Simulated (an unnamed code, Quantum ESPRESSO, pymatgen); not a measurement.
**Ba2NiWO6: relaxed cells against the measured structure**

The experiment: a structure determination of Ba2NiWO6 (Kristallografiya 19 386 1974; from the Crystallography Open Database) gives coordinates of symmetry Fm-3m and, in the standard setting, a = 8.0660 Å; the temperature isn't stated. Of 1 other database entry left by a screen for date, conditions and known doubts (one for each paper, copies merged, outliers from papers on other subjects dropped), 1 agrees within 0.3 % on the edges; its volume differs by -0.1 %. The calculations give a static lattice, without the thermal and zero-point expansion that the measured cell holds, so a cell somewhat smaller than measured can be the better one. How near does each level of theory come, and at what cost?

Program: the unnamed code. Level of theory: plane-wave DFT, scalar-relativistic, without spin-orbit coupling; levels PBEsol, LDA, PBEsol+U, r2SCAN, r2SCAN+rVV10 and PBEsol-D3(BJ), program as each step says. Results are calculated unless marked as measured.

## Step 1: The structure

The structure is cubic, space group Fm-3m (No. 225). Conventional cell: a = 8.066 Å, b = 8.066 Å, c = 8.066 Å, α = 90.00°, β = 90.00°, γ = 90.00°. Nearest to Ba lie 12 O at 2.86 Å. Ni has 6 O at 2.18 Å nearest. W has 6 O at 1.86 Å nearest. Nearest to O lie 1 W at 1.86 Å and 1 Ni at 2.18 Å and 4 Ba at 2.86 Å. Farther neighbours and most contacts between anions are not listed.

As a file:

```cif
data_structure
_symmetry_space_group_name_H-M 'Fm-3m'
_symmetry_Int_Tables_number 225
_cell_length_a 8.0660
_cell_length_b 8.0660
_cell_length_c 8.0660
_cell_angle_alpha 90.000
_cell_angle_beta 90.000
_cell_angle_gamma 90.000
_cell_volume 524.78
loop_
_atom_site_label
_atom_site_type_symbol
_atom_site_symmetry_multiplicity
_atom_site_Wyckoff_symbol
_atom_site_fract_x
_atom_site_fract_y
_atom_site_fract_z
_atom_site_occupancy
Ba1 Ba 8 c 0.25000 0.75000 0.75000 1
Ni1 Ni 4 b 0.50000 0.00000 0.00000 1
W1 W 4 a 0.00000 0.00000 0.00000 1
O1 O 24 e 0.23000 0.00000 0.00000 1
```

## Step 2: PBEsol, the base run

The work starts with PBEsol at the base settings of this series. The cutoff is 420 eV.

Contents of input.yaml:

```yaml
crystal:
  lattice:
    - [0.0, 4.033, 4.033]
    - [4.033, 0.0, 4.033]
    - [4.033, 4.033, 0.0]
  atoms:
    - { symbol: Ba, position: [0.25, 0.25, 0.25] }
    - { symbol: Ba, position: [0.75, 0.75, 0.75] }
    - { symbol: Ni, position: [0.5, 0.5, 0.5], spin: 1.0 }
    - { symbol: W, position: [0.0, 0.0, 0.0] }
    - { symbol: O, position: [0.77, 0.23, 0.23] }
    - { symbol: O, position: [0.23, 0.77, 0.23] }
    - { symbol: O, position: [0.23, 0.77, 0.77] }
    - { symbol: O, position: [0.77, 0.23, 0.77] }
    - { symbol: O, position: [0.23, 0.23, 0.77] }
    - { symbol: O, position: [0.77, 0.77, 0.23] }
magnetization:
  spin_polarized: true
kpoints:
  mp_grid: { grid: [6, 6, 6] }
scf:
  occupations: { method: fermi_dirac, width: 0.05 }
hamiltonian:
  xc: pbesol
  pseudopotentials: { kind: paw, paw: { folder: soft_1 }, xc_functional: pbe }
relax:
  f_tol: 0.01
  max_steps: 60
  cell: { stress_tol: 0.02 }
output:
  forces: true
  stress: true
  write_density: true
  write_potential: true
  elf: true
  volumetric_format: npy
```

Started as:

```
$ dft run input.yaml --threads 4 --pin off --max-ram 16384MiB --backend cpu --events-out ev --progress --plain --runs-dir out
```

Numbers of over 12 decimals in the logs are rounded to 6 here.

The program printed:

```text
Engine: dft, aarch64-unknown-linux-gnu
Pseudopotentials: kind: paw
Pseudopotential: Ba, paw, valence charge 10, recommended cutoff 420 eV (normal), soft_1/Ba.paw
Pseudopotential: Ni, paw, valence charge 18, recommended cutoff 420 eV (normal), soft_1/Ni.paw
Pseudopotential: W, paw, valence charge 14, recommended cutoff 420 eV (normal), soft_1/W.paw
Pseudopotential: O, paw, valence charge 6, recommended cutoff 420 eV (normal), soft_1/O.paw
Functional definition: PBEsol
  exchange = pbesol_x
  correlation = pbesol_c
Crystal: 10 atoms, lattice volume = 131.194 Å³
Basis set: ecut = 420 eV, 2637 PW (Γ), exchange–correlation on 80×80×80 points (8 copies of the dense FFT grid, shifted against one another)
Bands: 55, of which v1, the nominal top of the filled ones, is band 44 counted from 1 (43 counted from 0)
Symmetry: 48 space group operations
Space group: Fm-3m (ITA 225), of the structure as read, at distance tolerance 5.1e-5 Å
Magnetic group: BNS 225.116 (UNI 1618), of the structure as read, at distance tolerance 5.1e-5 Å
k-points: 16 of 216
Non-local potential: Ba, projectors of the file, l = 0: 3, l = 1: 2, l = 2: 2, l = 3: 2
Non-local potential: Ni, projectors of the file, l = 0: 3, l = 1: 2, l = 2: 3, l = 3: 1
Non-local potential: W, projectors of the file, l = 0: 3, l = 1: 2, l = 2: 2, l = 3: 1
Non-local potential: O, projectors of the file, l = 0: 2, l = 1: 2, l = 2: 1
PAW form: soft (Blöchl's): semilocal exchange-correlation on the pseudo side does not see the compensation charge
PAW frozen core: Ba, regenerated for the run's functional, and the local potential with it (the file was generated under x = pbe(κ = 0.804, μ = 0.219515), c = pbe(β = 0.066725))
PAW frozen core: Ni, regenerated for the run's functional, and the local potential with it (the file was generated under x = pbe(κ = 0.804, μ = 0.219515), c = pbe(β = 0.066725))
PAW frozen core: W, regenerated for the run's functional, and the local potential with it (the file was generated under x = pbe(κ = 0.804, μ = 0.219515), c = pbe(β = 0.066725))
PAW frozen core: O, regenerated for the run's functional, and the local potential with it (the file was generated under x = pbe(κ = 0.804, μ = 0.219515), c = pbe(β = 0.066725))
PAW one-centre angular grid: Ba, 194 points (default); XC on 64 Gauss nodes
PAW one-centre angular grid: Ni, 590 points (default); XC on 64 Gauss nodes
PAW one-centre angular grid: W, 590 points (default); XC on 64 Gauss nodes
PAW one-centre angular grid: O, 110 points (default); XC on 64 Gauss nodes
Initial density: superposition of atomic densities (chi_scale 0.1, normalization cell, long waves kept (reshape's long-wave potential 0.01 eV rms))
Starting moments: Σ|m| = 1 μB on 1 of 10 sites
Initial wavefunctions: pseudopotential atomic-orbital guess
Functional: x = pbesol(κ = 0.804, μ = 0.123457), c = pbesol(β = 0.046)
SCF iter   1: F=—  HF=-31166.972848 eV  |F-HF|=—  |Δ(HF+E_count)|=         —  Δρ=8.35e-2 (↑7.42e-2 ↓8.35e-2)  dr2=4.52e1  dr2_m=1.16e-1  M=1.225 μB ∫|m|=1.226 μB  β_m=0.30  ethr=3.10e-3  ⟨swp⟩=11.6  Hψ=8831  notcnv=0  defer=9
Mixer restart at iter 1: flushing history
preconditioner: auto → Kerker (q_TF=auto, 2.553 Å⁻¹)  [metal: Δε(μ)=0.044 eV  Ē_g=12.051 eV  σ=0.050 eV  W_gap=0.21  n_scr=26 (ndim 8)  ℏωp=26.7 eV  f_vac=0.000  D(μ)=5.10/eV (n_scr^D=50)]
spin=Collinear: Kerker preconditioning applied to the charge; magnetization (m = ρ↑ − ρ↓) channel mixes plain (no charge-response kernel on spin).
SCF iter   2: F=—  HF=-31164.212237 eV  |F-HF|=—  |Δ(HF+E_count)|=    2.76e0  Δρ=4.00e-2 (↑4.00e-2 ↓3.87e-2)  dr2=1.50e1  dr2_m=5.05e-1  M=1.708 μB ∫|m|=1.719 μB  β_m=0.38  ethr=3.10e-3  ⟨swp⟩=4.1  Hψ=4162  notcnv=0  defer=120
SCF iter   3: F=—  HF=-31161.821148 eV  |F-HF|=—  |Δ(HF+E_count)|=    2.39e0  Δρ=2.73e-2 (↑2.73e-2 ↓2.31e-2)  dr2=5.16e0  dr2_m=3.12e-1  M=1.897 μB ∫|m|=1.929 μB  β_m=0.50  ethr=3.10e-3  ⟨swp⟩=4.1  Hψ=3885  notcnv=0  defer=112
SCF iter   4: F=—  HF=-31160.831682 eV  |F-HF|=—  |Δ(HF+E_count)|=   9.89e-1  Δρ=1.94e-2 (↑7.73e-3 ↓1.94e-2)  dr2=7.18e-1  dr2_m=6.20e-2  M=2.000 μB ∫|m|=2.100 μB  β_m=0.74  ethr=3.10e-3  ⟨swp⟩=4.2  Hψ=3658  notcnv=0  defer=116
SCF iter   5: F=—  HF=-31160.906865 eV  |F-HF|=—  |Δ(HF+E_count)|=   7.52e-2  Δρ=1.03e-2 (↑7.06e-3 ↓1.03e-2)  dr2=2.35e-1  dr2_m=5.59e-2  M=2.000 μB ∫|m|=2.082 μB  β_m=0.71  ethr=8.16e-4  ⟨swp⟩=3.0  Hψ=3511  notcnv=0  defer=118
SCF iter   6: F=—  HF=-31160.869499 eV  |F-HF|=—  |Δ(HF+E_count)|=         —  Δρ=4.64e-3 (↑1.51e-3 ↓4.64e-3)  dr2=4.45e-2  dr2_m=7.86e-3  M=2.000 μB ∫|m|=2.093 μB  β_m=0.71  ethr=2.67e-4  ⟨swp⟩=3.0  Hψ=2868  notcnv=0  defer=118
Mixer restart at iter 6: flushing history
SCF iter   7: F=—  HF=-31160.867564 eV  |F-HF|=—  |Δ(HF+E_count)|=   1.94e-3  Δρ=3.89e-3 (↑3.53e-3 ↓3.89e-3)  dr2=3.42e-2  dr2_m=4.00e-4  M=2.000 μB ∫|m|=2.089 μB  β_m=0.60  ethr=5.05e-5  ⟨swp⟩=2.4  Hψ=3443  notcnv=0  defer=118
SCF iter   8: F=—  HF=-31160.860725 eV  |F-HF|=—  |Δ(HF+E_count)|=   6.84e-3  Δρ=8.82e-4 (↑6.43e-4 ↓8.82e-4)  dr2=6.19e-3  dr2_m=2.23e-4  M=2.000 μB ∫|m|=2.093 μB  β_m=0.67  ethr=3.88e-5  ⟨swp⟩=2.0  Hψ=3628  notcnv=0  defer=118
[...]
relax step   3: F+E_penalty+E_count = -31161.63323386 eV  Δ(F+E_penalty+E_count) = -2.784e-2 eV  max|allowed force component| = 2.924e-2 eV/Å  Δτ_max = 0.0174 Å  P = +0.999 GPa  Ω = 127.499 Å³  energy of the carried Pulay correction = +9.848e-3 eV  (8 SCF iters, dr2 threshold 1.00e-6 eV, accepted)
relax step   4: F+E_penalty+E_count = -31161.63342176 eV  Δ(F+E_penalty+E_count) = -1.879e-4 eV  max|allowed force component| = 9.397e-3 eV/Å  Δτ_max = 0.0016 Å  P = +0.027 GPa  Ω = 128.267 Å³  energy of the carried Pulay correction = +7.778e-3 eV  (8 SCF iters, dr2 threshold 1.00e-6 eV, accepted)
relax step   5: F+E_penalty+E_count = -31161.63342415 eV  Δ(F+E_penalty+E_count) = -2.388e-6 eV  max|allowed force component| = 5.743e-4 eV/Å  Δτ_max = 0.0002 Å  P = +0.001 GPa  Ω = 128.269 Å³  energy of the carried Pulay correction = +7.773e-3 eV  (8 SCF iters, accepted)
relax step   6: F+E_penalty+E_count = -31161.62593429 eV  Δ(F+E_penalty+E_count) = +7.490e-3 eV  max|allowed force component| = 7.154e-4 eV/Å  Δτ_max = 0.0000 Å  P = -0.081 GPa  Ω = 128.269 Å³  stress off target by 8.14e-2 GPa  SCF on the basis re-selected at this cell (its energy is not comparable with the rows above)  (10 SCF iters)
relax step   7: F+E_penalty+E_count = -31161.62614970 eV  Δ(F+E_penalty+E_count) = -2.154e-4 eV  max|allowed force component| = 9.518e-5 eV/Å  Δτ_max = 0.0002 Å  P = +0.000 GPa  Ω = 128.197 Å³  energy of the carried Pulay correction = +1.968e-4 eV  (7 SCF iters, dr2 threshold 1.66e-8 eV, accepted)
relax step   8: F+E_penalty+E_count = -31161.62614971 eV  Δ(F+E_penalty+E_count) = -6.898e-9 eV  max|allowed force component| = 8.871e-5 eV/Å  Δτ_max = 0.0000 Å  P = -0.001 GPa  Ω = 128.197 Å³  stress off target by 7.75e-4 GPa  SCF on the basis re-selected at this cell (its energy is not comparable with the rows above)  (6 SCF iters)
basis re-selected at this cell: Δ(F+E_penalty+E_count) = -6.898e-9 eV, ΔP = -0.001 GPa vs the last step (what re-selecting the basis moved, of the pressure what is left beyond the Pulay correction that the steps carried, after the strain that the cell walked since its last selection, with what the two solves' SCF thresholds leave and, on support functions, any second-order correction that the steps lacked; it is no m [...]
SCF converged after 6 iterations
Magnetization: 2.0000 μB (45.0000 up, 43.0000 down)
Absolute magnetization: 2.0965 μB (∫|ρ↑−ρ↓|, with the PAW one-centre terms)
Spin contamination: 0.0074 ħ² per cell (⟨S²⟩ above its minimum at these occupations)
Per-site moments (μB) at R_I (Å): [(-0.00246864, 1.167709), (-0.00246864, 1.167709), (1.575475, 0.855369), (0.018896, 0.795478), (0.062262, 0.795478), (0.062262, 0.795478), (0.062262, 0.795478), (0.062262, 0.795478), (0.062262, 0.795478), (0.062262, 0.795478)]
Free energy (F): -31161.626150 eV
Harris-Foulkes:  -31161.626150 eV  (|F-HF|=3.64e-12)
Internal energy: -31161.626138 eV  (E = F + TS)
E sigma→0 (E₀):  -31161.626144 eV
Entropy (-TS):   -0.000012 eV (-0.001 meV/atom)
Fermi energy:    12.271378 eV
--- Per-component energies (eV) ---
  E_band       = -514.069462
  E_kinetic    = 2080.993582
  E_local      = -7477.992511  (includes V_loc(G=0)·N_el)
  E_nonlocal   = 371.350514
  E_hartree    = 3394.847547
  E_xc         = -1195.674136
  E_vxc        = -1177.641296  (∫ρ·V_xc dr)
  E_paw        = -21232.630137  (= ΣΔE_a)
  E_vpaw       = -1100.480439  (= ΣTr[D̂ρ^β])
  E_aug_tail   = 0.005563  (compensation charges beyond the density's cutoff)
  E_ewald      = -7103.460309
  E_core_change = 0.933750  (= ΣΔE_core)
  E_smearing   = -0.000012  (= −TS)
  E_closure    = 0.000000  (closes the sum)
  Σ components = -31161.626150   (vs F -31161.626150, Δ=0.00e0)
--- Forces (eV/Å), atoms counted from 1 ---
  atom   1  Ba     0.00000000     0.00000000     0.00000000
  atom   2  Ba    -0.00000000    -0.00000000    -0.00000000
  atom   3  Ni     0.00000000     0.00000000    -0.00000000
  atom   4  W      0.00000000     0.00000000     0.00000000
  atom   5  O      0.00008871     0.00000000     0.00000000
  atom   6  O      0.00000000     0.00008871     0.00000000
  atom   7  O     -0.00008871    -0.00000000    -0.00000000
  atom   8  O     -0.00000000    -0.00008871    -0.00000000
  atom   9  O      0.00000000     0.00000000     0.00008871
  atom  10  O     -0.00000000    -0.00000000    -0.00008871
  max |Σ_I F_I| component: 2.89e-17 eV/Å
--- Stress (GPa, compression-positive) ---
       -0.000775      -0.000000      -0.000000
       -0.000000      -0.000775      -0.000000
       -0.000000      -0.000000      -0.000775
  P = ⅓ Tr σ = -0.0008 GPa (-0.008 kbar)
--- Band table (eV; the first three rows and the last of 32) ---
  k-point 0 ↑: bands = [... 40 lower, 10.3466, 10.3466, 10.6335, 10.6335, 10.6335, 14.2617, 14.2617, 14.2617, ... 7 higher]
  k-point 1 ↑: bands = [... 40 lower, 10.4657, 10.4657, 10.5531, 10.9760, 10.9760, 14.2522, 14.2838, 14.2838, ... 7 higher]
  k-point 2 ↑: bands = [... 40 lower, 10.4249, 10.5483, 10.5483, 11.5287, 11.5287, 14.2245, 14.2819, 14.2819, ... 7 higher]
  k-point 15 ↓: bands = [... 40 lower, 11.2356, 11.6080, 11.7319, 12.9066, 13.1504, 14.1348, 14.5581, 14.8599, ... 7 higher]
--- Relaxed structure (6 steps of the walk, 6 accepted, 2 SCFs on fresh bases) ---
  F+E_penalty+E_count = -31161.62614971 eV   max|allowed force component| = 8.871e-5 eV/Å   (the final SCF, on the basis selected at the relaxed cell)
  cell:  # Å, volume = 128.1971 Å³
    - [0, 4.002052, 4.002052]
    - [4.002052, 0, 4.002052]
    - [4.002052, 4.002052, 0]
  atoms:
    - { symbol: Ba, position: [0.25, 0.25, 0.25] }
    - { symbol: Ba, position: [0.75, 0.75, 0.75] }
    - { symbol: Ni, position: [0.5, 0.5, 0.5] }
    - { symbol: W, position: [9.093265183318174e-19, -1.3105592836267903e-19, -3.8913529498456956e-19] }
    - { symbol: O, position: [0.759070, 0.240930, 0.240930] }
    - { symbol: O, position: [0.240930, 0.759070, 0.240930] }
    - { symbol: O, position: [0.240930, 0.759070, 0.759070] }
    - { symbol: O, position: [0.759070, 0.240930, 0.759070] }
    - { symbol: O, position: [0.240930, 0.240930, 0.759070] }
    - { symbol: O, position: [0.759070, 0.759070, 0.240930] }
```

Wall time 30 s (4 threads of Arm Neoverse V2, shared host); peak memory 0.67 GiB; 1.9 min of CPU time.

The PAW files were generated with PBE; the program regenerates their frozen core and local potential for this functional.

Relaxation path:

| step | energy less that of the first step (eV) | largest force component (eV/Å) | pressure (GPa) | volume (Å³) |
| --- | --- | --- | --- | --- |
| 1 | 0.0000 | 3.2576 | 6.85 | 131.19 |
| 2 | -0.7462 | 0.4075 | -0.74 | 129.94 |
| 3 | -0.7740 | 0.0292 | 1.00 | 127.50 |
| 4 | -0.7742 | 0.0094 | 0.03 | 128.27 |
| 5 | -0.7742 | 0.0006 | 0.00 | 128.27 |
| 6* | -0.7667 | 0.0007 | -0.08 | 128.27 |
| 7 | -0.7669 | 0.0001 | 0.00 | 128.20 |
| 8* | -0.7669 | 0.0001 | 0.00 | 128.20 |

Relaxation steps marked * repeat the geometry before them on a plane-wave basis chosen anew for their cell, so energy and pressure can jump there.

Forces are held to the 48 operations that the run works with; a distortion that breaks them can't arise in this run.

| conventional cell, symmetrised | before | after | change |
| --- | --- | --- | --- |
| a (Å) | 8.066 | 8.004 | -0.8 % |
| b (Å) | 8.066 | 8.004 | -0.8 % |
| c (Å) | 8.066 | 8.004 | -0.8 % |
| volume (Å³/atom) | 13.12 | 12.82 | -2.3 % |

The atoms that moved most (Å, as changes of fractional coordinates times the final cell):

| atom | dx | dy | dz | length |
| --- | --- | --- | --- | --- |
| O10 | 0.000 | 0.000 | -0.087 | 0.087 |
| O6 | 0.000 | 0.087 | 0.000 | 0.087 |
| O5 | 0.087 | 0.000 | 0.000 | 0.087 |
| O8 | 0.000 | -0.087 | 0.000 | 0.087 |
| O9 | 0.000 | 0.000 | 0.087 | 0.087 |
| O7 | -0.087 | 0.000 | 0.000 | 0.087 |

Final coordinates:

```cif
data_structure
_symmetry_space_group_name_H-M 'P 1'
_symmetry_Int_Tables_number 1
_cell_length_a 5.6598
_cell_length_b 5.6598
_cell_length_c 5.6598
_cell_angle_alpha 60.000
_cell_angle_beta 60.000
_cell_angle_gamma 60.000
_cell_volume 128.20
loop_
_atom_site_label
_atom_site_type_symbol
_atom_site_fract_x
_atom_site_fract_y
_atom_site_fract_z
_atom_site_occupancy
Ba1 Ba 0.25000 0.25000 0.25000 1
Ba2 Ba 0.75000 0.75000 0.75000 1
Ni3 Ni 0.50000 0.50000 0.50000 1
W4 W 0.00000 0.00000 0.00000 1
O5 O 0.75907 0.24093 0.24093 1
O6 O 0.24093 0.75907 0.24093 1
O7 O 0.24093 0.75907 0.75907 1
O8 O 0.75907 0.24093 0.75907 1
O9 O 0.24093 0.24093 0.75907 1
O10 O 0.75907 0.75907 0.24093 1
```

Conventional cell: a = 8.0041 Å (-0.77 %); volume 12.820 Å³ an atom; total moment 2.00 μB a primitive cell.

PBEsol: volume error -2.3 %. Part of it may come from the ferromagnetic order that the start imposes.

Spin density in the ac plane of the conventional cell at fractional y = 0.000, with atoms of Ni and W and O within 0.2 Å of it.

Values in e/Å³, 12 rows by 16 columns, each cell a mean:
```
0.0 0.0 0.0 0.0 0.1 0.0 0.1 1.0 1.7 0.2 0.0 0.1 0.0 0.0 0.0 0.0
0.0 0.0 0.0 0.0 0.0 0.0 0.0 0.0 0.0 0.0 0.0 0.0 0.0 0.0 0.0 0.0
0.1 0.0 0.0 0.0 0.0 0.0 0.0 0.1 0.1 0.0 0.0 0.0 0.0 0.0 0.0 0.0
0.1 0.0 0.0 0.0 0.0 0.0 0.0 0.0 0.1 0.0 0.0 0.0 0.0 0.0 0.0 0.1
0.2 0.0 0.0 0.0 0.0 0.0 0.0 0.0 0.0 0.0 0.0 0.0 0.0 0.0 0.0 0.1
2.9 0.4 0.0 0.1 0.1 0.0 0.0 0.0 0.0 0.0 0.0 0.1 0.1 0.0 0.2 1.8
1.7 0.2 0.0 0.1 0.0 0.0 0.0 0.0 0.0 0.0 0.0 0.0 0.1 0.0 0.1 1.0
0.0 0.0 0.0 0.0 0.0 0.0 0.0 0.0 0.0 0.0 0.0 0.0 0.0 0.0 0.0 0.0
0.1 0.0 0.0 0.0 0.0 0.0 0.0 0.0 0.1 0.0 0.0 0.0 0.0 0.0 0.0 0.1
0.1 0.0 0.0 0.0 0.0 0.0 0.0 0.1 0.1 0.0 0.0 0.0 0.0 0.0 0.0 0.0
0.0 0.0 0.0 0.0 0.0 0.0 0.0 0.1 0.2 0.0 0.0 0.0 0.0 0.0 0.0 0.0
0.0 0.0 0.0 0.1 0.1 0.0 0.2 1.8 2.9 0.4 0.0 0.1 0.1 0.0 0.0 0.0
```
Columns run along a (8.0 Å), rows up along c (8.0 Å), edges of the conventional cell, whose origin can differ from the input's. Atoms in or near the plane, at fractional coordinates: Ni at (0.50, 0.00), Ni at (0.00, 0.50), W at (0.00, 0.00), W at (0.50, 0.50), O at (0.24, 0.00), O at (0.74, 0.50), O at (0.76, 0.00), O at (0.26, 0.50), O at (0.00, 0.24), O at (0.50, 0.74), O at (0.50, 0.26), O at (0.00, 0.76).

Electrostatic potential energy in the ac plane of the conventional cell at fractional y = 0.000, with atoms of Ni and W and O within 0.2 Å of it. With pseudopotentials it is smooth inside the atoms' cores, unlike the true potential.

Values in eV, 12 rows by 16 columns, each cell a mean:
```
-34 -20   3 -15 -15   9   2  -5  -1  -5  12  -8 -19  -1  -9 -32
 -7   7  14  15  15  16  14   8   6  13  15  15  15  14  10  -3
-29   1  15  15  15  15  12 -17 -23   4  16  15  15  15  11 -23
-13   9  16  15  15  15  12 -17 -24   4  15  15  15  16  14  -8
  0  10  15  14  11  13   7  -8 -11   2  12  12  12  15  12   2
  6  -8  10 -16 -28  -7 -14 -35 -35 -25  -1 -24 -24   5  -2  -1
 -1  -5  12  -8 -19  -1  -9 -32 -34 -20   3 -15 -15   9   2  -5
  6  13  15  15  15  14  10  -3  -7   7  14  15  15  16  14   8
-23   4  16  15  15  15  11 -23 -29   1  15  15  15  15  12 -17
-24   4  15  15  15  16  14  -8 -13   9  16  15  15  15  12 -17
-11   2  12  12  12  15  12   2   0  10  15  14  11  13   7  -8
-35 -25  -1 -24 -24   5  -2  -1   6  -8  10 -16 -28  -7 -14 -35
```
Columns run along a (8.0 Å; values clipped at the 3rd and 97th percentile), rows up along c (8.0 Å), edges of the conventional cell, whose origin can differ from the input's. Atoms in or near the plane, at fractional coordinates: Ni at (0.50, 0.00), Ni at (0.00, 0.50), W at (0.00, 0.00), W at (0.50, 0.50), O at (0.24, 0.00), O at (0.74, 0.50), O at (0.76, 0.00), O at (0.26, 0.50), O at (0.00, 0.24), O at (0.50, 0.74), O at (0.50, 0.26), O at (0.00, 0.76).

## Step 3: LDA

The local density approximation comes next; it usually gives cells that are too small.

input.yaml: that of step 2 with these lines changed.

```diff
@@ -23,3 +23,3 @@
 hamiltonian:
-  xc: pbesol
+  xc: lda
   pseudopotentials: { kind: paw, paw: { folder: soft_1 }, xc_functional: pbe }
@@ -32,5 +32 @@
   stress: true
-  write_density: true
-  write_potential: true
-  elf: true
-  volumetric_format: npy
```

The program printed:

```text
[...]
Crystal: 10 atoms, lattice volume = 131.194 Å³
Basis set: ecut = 420 eV, 2637 PW (Γ)
Bands: 55, of which v1, the nominal top of the filled ones, is band 44 counted from 1 (43 counted from 0)
Symmetry: 48 space group operations
[...]
k-points: 16 of 216
[...]
Starting moments: Σ|m| = 1 μB on 1 of 10 sites
[...]
- { symbol: W, position: [1.7188489066028307e-19, 2.5824738704286785e-19, 0] }
    - { symbol: O, position: [0.757858, 0.242142, 0.242142] }
    - { symbol: O, position: [0.242142, 0.757858, 0.242142] }
    - { symbol: O, position: [0.242142, 0.757858, 0.757858] }
    - { symbol: O, position: [0.757858, 0.242142, 0.757858] }
    - { symbol: O, position: [0.242142, 0.242142, 0.757858] }
    - { symbol: O, position: [0.757858, 0.757858, 0.242142] }
[key lines of the parts left out:]
SCF converged after 6 iterations
Magnetization: 1.9995 μB (44.9998 up, 43.0002 down)
Free energy (F): -30803.940382 eV
Fermi energy:    12.628874 eV
P = ⅓ Tr σ = -0.0010 GPa (-0.010 kbar)
```

It took 27 s on 4 threads; peak memory 0.63 GiB.

Conventional cell: a = 7.9183 Å (-1.83 %); volume 12.412 Å³ an atom; total moment 2.00 μB a primitive cell.

LDA: volume error -5.4 %, against -2.3 % for PBEsol; the edges move by 1.07 % at most.

[end of part 1 of 2]

[Logs are printed without paths, hosts, clocks, repeated set-up lines and the standing remarks that a program may print on its own settings, such as how far it seeks lower states.]

[Hosts, paths, dates, database ids (printed as entryN), source tags and the programs' standing remarks are cut or masked in the printed files.]

[Quantum ESPRESSO's closing line is left out.]

[This study's Quantum ESPRESSO runs used version 7.5.]
